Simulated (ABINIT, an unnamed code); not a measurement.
# KH2N (P2_1/m): one start, several treatments of the self-energy, part 2 of 2

How much does the gap of KH2N (P2_1/m) depend on the approximation to the self-energy?

ABINIT 10.8.3; LDA and many-body steps on it, plane waves. Known limits of the many-body steps: not at the basis limit; coarse k mesh.

So far. Step 5 (G0W0, Hybertsen-Louie plasmon pole): Against G0W0 in ABINIT (4×4×2 mesh, 118 bands, screening to 141.5 eV, Godby-Needs plasmon pole), the gap moves by +0.322 eV. Step 6 (G0W0, von der Linden-Horsch plasmon pole): Against G0W0 in ABINIT (4×4×2 mesh, 118 bands, screening to 141.5 eV, Godby-Needs plasmon pole), the gap moves by +0.124 eV.

**7. One-shot Hartree-Fock**

This step: one-shot Hartree-Fock on LDA, plane waves, norm-conserving pseudopotentials.

run.abi reads:

```
acell 3*1.0 Angstrom
rprim 
  4.586000000000 -0.000000000000 -0.000000000000
  -0.000000000000 3.904000000000 0.000000000000
  -0.628873337400 0.000000000000 6.191142651000
ntypat 3
znucl 19 1 7
natom 8
typat 1 1 2 2 2 2 3 3
xred 
  0.228000000000 0.250000000000 0.295000000000
  0.772000000000 0.750000000000 0.705000000000
  0.290000000000 0.040000000000 0.880000000000
  0.710000000000 0.540000000000 0.120000000000
  0.710000000000 0.960000000000 0.120000000000
  0.290000000000 0.460000000000 0.880000000000
  0.289000000000 0.250000000000 0.778000000000
  0.711000000000 0.750000000000 0.222000000000
pp_dirpath "pseudos"
pseudos "K.upf, H.upf, N.upf"
ecut 36
ngkpt 4 4 2
nshiftk 1
shiftk 0 0 0
kptopt 1
chksymbreak 0
istwfk *1
occopt 1
irdwfk 1
optdriver 4
nband 20
gwcalctyp 5
ecutsigx 36
symsigma 1
nkptgw 1
kptgw 
  0.0000000000 0.0000000000 0.0000000000
bdgw 
  15 18
ixc_sigma 40
fftgw 31
indata_prefix "in"
outdata_prefix "out"
tmpdata_prefix "tmp"
```

On the command line:

```console
$ OMP_NUM_THREADS=1 mpirun -n 4 abinit run.abi > log
```

Numbers of over 12 decimals in the logs are rounded to 6 here.

Log:

```text
.Version 10.8.3 of ABINIT. v10.8.2 released Aug 2026.

 Symmetries : space group P2_1/m (# 11); Bravais mP (primitive monocl.)
[... echo of the input left out ...]
== DATASET  1 ==================================================================
-   mpi_nproc: 4, omp_nthreads: 1 (-1 if OMP is not activated)

--- !DatasetInfo
iteration_state: {dtset: 1, }
dimensions: {natom: 8, nkpt: 18, mband: 20, nsppol: 1, nspinor: 1, nspden: 1, mpw: 7764, }
cutoff_energies: {ecut:  36.0, pawecutdg:  -1.0, }
[...]
16   1.453 -15.443 -19.524   0.000   1.000   0.000 -19.524  -4.081  -2.628
       17   3.172  -8.924  -4.621   0.000   1.000   0.000  -4.621   4.303   7.475
       18   5.166  -8.627  -3.773   0.000   1.000   0.000  -3.773   4.854  10.019

== END DATASET(S) ==============================================================
================================================================================

 -outvars: echo values of variables after computation  --------
           etotal      0.0000000000E+00
            nband          20
             nkpt          18
          spgroup          11
 [... the other variables as echoed above ...]

 Calculation completed.
```

Numbers from this step:

| Quantity | Value |
| --- | --- |
| quasiparticle gap on the points computed | 10.10 eV |
| starting gap on the mesh | 1.719 eV |
| k of the valence top | 0, 0, 0 |
| k of the conduction bottom | 0, 0, 0 |
| least direct quasiparticle gap on the computed points | 10.10 eV |

Against G0W0 in ABINIT (4×4×2 mesh, 118 bands, screening to 141.5 eV, Godby-Needs plasmon pole), the gap moves by +6.317 eV.

**8. Screening, 4×4×2 mesh, 118 bands, screening to 141.5 eV**

This step: RPA screening on LDA, plane waves, norm-conserving pseudopotentials.

Changes to run.abi since step 7:

```diff
@@ -29,14 +29,14 @@
 irdwfk 1
-optdriver 4
-nband 20
-gwcalctyp 5
-ecutsigx 36
-symsigma 1
-nkptgw 1
-kptgw 
-  0.0000000000 0.0000000000 0.0000000000
-bdgw 
-  15 18
-ixc_sigma 40
-fftgw 31
+optdriver 3
+nband 118
+ecuteps 5.2
+inclvkb 2
+awtr 1
+symchi 1
+gwcalctyp 2
+nfreqre 16
+freqremax 40 eV
+nfreqim 8
+spmeth 1
+nomegasf 120
 indata_prefix "in"
```

Log:

```text
.Version 10.8.3 of ABINIT. v10.8.2 released Aug 2026.

 Symmetries : space group P2_1/m (# 11); Bravais mP (primitive monocl.)
[... echo of the input left out ...]
== DATASET  1 ==================================================================
-   mpi_nproc: 4, omp_nthreads: 1 (-1 if OMP is not activated)

--- !DatasetInfo
iteration_state: {dtset: 1, }
dimensions: {natom: 8, nkpt: 18, mband: 118, nsppol: 1, nspinor: 1, nspden: 1, mpw: 7764, }
cutoff_energies: {ecut:  36.0, pawecutdg:  -1.0, }
electrons: {nelect:   3.20000000E+01, charge:   0.00000000E+00, occopt:   1.00000000E+00, tsmear:   1.00000000E-02, }

 SCREENING: Calculation of the susceptibility and dielectric matrices

 Based on a program developped by R.W. Godby, V. Olevano, G. Onida, and L. Reining.
 Incorporated in ABINIT by V. Olevano, G.-M. Rignanese, and M. Torrent.
.Using double precision arithmetic ; gwpc =  8

[... cell and pseudopotentials left out ...]
--------------------------------------------------------------------------------

 ==== K-mesh for the wavefunctions ====
 Number of points in the irreducible wedge :    18
[... list of points left out ...]
 Together with  4 symmetry operations and time-reversal symmetry
 yields    32 points in the full Brillouin Zone.

 ==== Q-mesh for the screening function ====
 Number of points in the irreducible wedge :    18
[... list of points left out ...]
 Together with  4 symmetry operations and time-reversal symmetry
 yields    32 points in the full Brillouin Zone.

 setmesh: FFT mesh size selected  =    36x   30x   45
          total number of points  =        48600

 vcoul_init : cutoff-mode = AUXILIARY_FUNCTION
 q-points for optical limit:   1
     1)      0.000010    0.000020    0.000030

- screening: taking advantage of time-reversal symmetry
- Maximum band index for partially occupied states nbvw = 16
- Remaining bands to be divided among processors   nbcw = 102
- Number of bands treated by each node ~25

 Number of electrons calculated from density =   32.0000; Expected =   32.0000
 average of density, n =  0.042780
 r_s =    1.7737
 omega_plasma =   19.9515 [eV]

 calculating chi0 at frequencies [eV] :
  1    0.000000E+00    0.000000E+00
  2    2.666667E+00    0.000000E+00
  3    5.333333E+00    0.000000E+00
[...]
23    0.000000E+00    5.081293E+01
 24    0.000000E+00    7.154515E+01

--------------------------------------------------------------------------------
  q-point number  1        q = ( 0.000000, 0.000000, 0.000000) [r.l.u.]
--------------------------------------------------------------------------------
[... chi0 elements left out ...]
  [... further frequencies ...]

 No. of calculated frequencies >  15, stop printing
 For q-point:  0.000010 0.000020 0.000030
  dielectric constant =   2.6196
  dielectric constant without local fields =   3.0132

  Average fulfillment of the sum rule on Im[epsilon] for q-point    1 :     62.11  [%]
[... wings left out ...]
  q-point number  2        q = ( 0.250000, 0.000000, 0.000000) [r.l.u.]
--------------------------------------------------------------------------------
[... chi0 elements left out ...]
  [... further frequencies ...]

 No. of calculated frequencies >  15, stop printing
  Average fulfillment of the sum rule on Im[epsilon] for q-point    2 :     72.02  [%]

 [... 16 further q-points ...]
```

Numbers from this step:

```
ε∞ with local fields, on this mesh, along the program's q direction : 2.620
the same without local fields                                       : 3.013
plasma frequency                                                    : 19.95 eV
plane waves in the screening matrix                                 : 425
```

**9. G0W0, contour deformation**

This step: G0W0 on LDA, plane waves, norm-conserving pseudopotentials.

Changes to run.abi since step 8:

```diff
@@ -29,14 +29,15 @@
 irdwfk 1
-optdriver 3
+optdriver 4
 nband 118
+gwcalctyp 2
+ecutsigx 36
+symsigma 1
+nkptgw 1
+kptgw 
+  0.0000000000 0.0000000000 0.0000000000
+bdgw 
+  15 18
 ecuteps 5.2
-inclvkb 2
-awtr 1
-symchi 1
-gwcalctyp 2
-nfreqre 16
-freqremax 40 eV
-nfreqim 8
-spmeth 1
-nomegasf 120
+irdscr 1
+gwmem 01
 indata_prefix "in"
```

Log:

```text
.Version 10.8.3 of ABINIT. v10.8.2 released Aug 2026.

 Symmetries : space group P2_1/m (# 11); Bravais mP (primitive monocl.)
[... echo of the input left out ...]
== DATASET  1 ==================================================================
-   mpi_nproc: 4, omp_nthreads: 1 (-1 if OMP is not activated)

--- !DatasetInfo
iteration_state: {dtset: 1, }
dimensions: {natom: 8, nkpt: 18, mband: 118, nsppol: 1, nspinor: 1, nspden: 1, mpw: 7764, }
cutoff_energies: {ecut:  36.0, pawecutdg:  -1.0, }
[...]
16   1.453 -15.443 -19.524   3.063   0.737  -0.357 -16.193  -0.750   0.703
[...]
18   5.166  -8.627  -3.773  -2.950   0.829  -0.207  -7.049   1.578   6.744
       18   0.000   0.000   0.000   0.001   0.000   0.000   0.000   0.000   0.000

== END DATASET(S) ==============================================================
================================================================================

 -outvars: echo values of variables after computation  --------
           etotal      0.0000000000E+00
            nband         118
             nkpt          18
          spgroup          11
 [... the other variables as echoed above ...]

 Calculation completed.
```

This step gave:

| Property | Result |
| --- | --- |
| G0W0 gap on the points computed | 3.735 eV |
| starting gap on the mesh | 1.719 eV |
| k of the valence top | 0, 0, 0 |
| k of the conduction bottom | 0, 0, 0 |
| least direct G0W0 gap on the computed points | 3.735 eV |

Against G0W0 in ABINIT (4×4×2 mesh, 118 bands, screening to 141.5 eV, Godby-Needs plasmon pole), the gap moves by −0.051 eV.

**10. Side by side**

| run | mesh | bands | screening cutoff (eV) | DFT gap (eV) | gap on the mesh (eV) | direct (eV) | ε∞ used |
| --- | --- | --- | --- | --- | --- | --- | --- |
| G0W0, Godby-Needs plasmon pole | 4×4×2 | 118 | 141.5 | 1.719 | 3.786 | 3.786 | 2.61 |
| G0W0, Hybertsen-Louie plasmon pole | 4×4×2 | 118 | 141.5 | 1.719 | 4.108 | 4.108 | 2.61 |
| G0W0, von der Linden-Horsch plasmon pole | 4×4×2 | 118 | 141.5 | 1.719 | 3.910 | 3.910 | 2.61 |
| one-shot Hartree-Fock | 4×4×2 | - | - | 1.719 | 10.103 | 10.103 | - |
| G0W0, contour deformation | 4×4×2 | 118 | 141.5 | 1.719 | 3.735 | 3.735 | 2.62 |

**11. Outcome**

* G0W0, Godby-Needs plasmon pole: 3.786 eV
* G0W0, Hybertsen-Louie plasmon pole: 4.108 eV
* G0W0, von der Linden-Horsch plasmon pole: 3.910 eV
* one-shot Hartree-Fock: 10.103 eV
* G0W0, contour deformation: 3.735 eV
* known limits: not at the basis limit; coarse k mesh

G0W0, Hybertsen-Louie plasmon pole: +0.322 eV against G0W0, Godby-Needs plasmon pole. G0W0, von der Linden-Horsch plasmon pole: +0.124 eV against G0W0, Godby-Needs plasmon pole. One-shot Hartree-Fock: +6.317 eV against G0W0, Godby-Needs plasmon pole. G0W0, contour deformation: −0.051 eV against G0W0, Godby-Needs plasmon pole. Bare exchange alone opens the gap to 10.10 eV; against G0W0, correlation takes back 6.32 eV. Bands and cutoff are finite, so the gap is not at the basis limit. The miss can reach some tenths of an eV and take either sign; the mesh is an error of its own. In the G0W0 runs levels were corrected at 1 k point alone, so a gap called «on the mesh» is the least over those, and an edge elsewhere would be missed. The 4×4×2 mesh is coarse for this cell, which bears on the long-range parts of exchange and screening.

[Paths, hosts, dates, memory and timing lines, banners, echoed tables and standing remarks are left out of the program output.]

[Logs are printed without paths, hosts, clocks, repeated set-up lines and the standing remarks that a program may print on its own settings, such as how far it seeks lower states.]

[Runs of the session that timed out or met a known fault of the program may be left out.]

[Hosts, paths, dates, database ids (printed as entryN), source tags and the programs' standing remarks are cut or masked in the printed files.]

[G0W0 gaps are taken among the corrected bands and points alone; a level outside them can change the order at an edge.]

[Where the unnamed code stands beside ABINIT at settings called matched, ABINIT's density can come from a denser mesh and the files from another edition; pairs whose starting gaps differed by over 0.03 eV were left out, so agreement reads better than it is.]
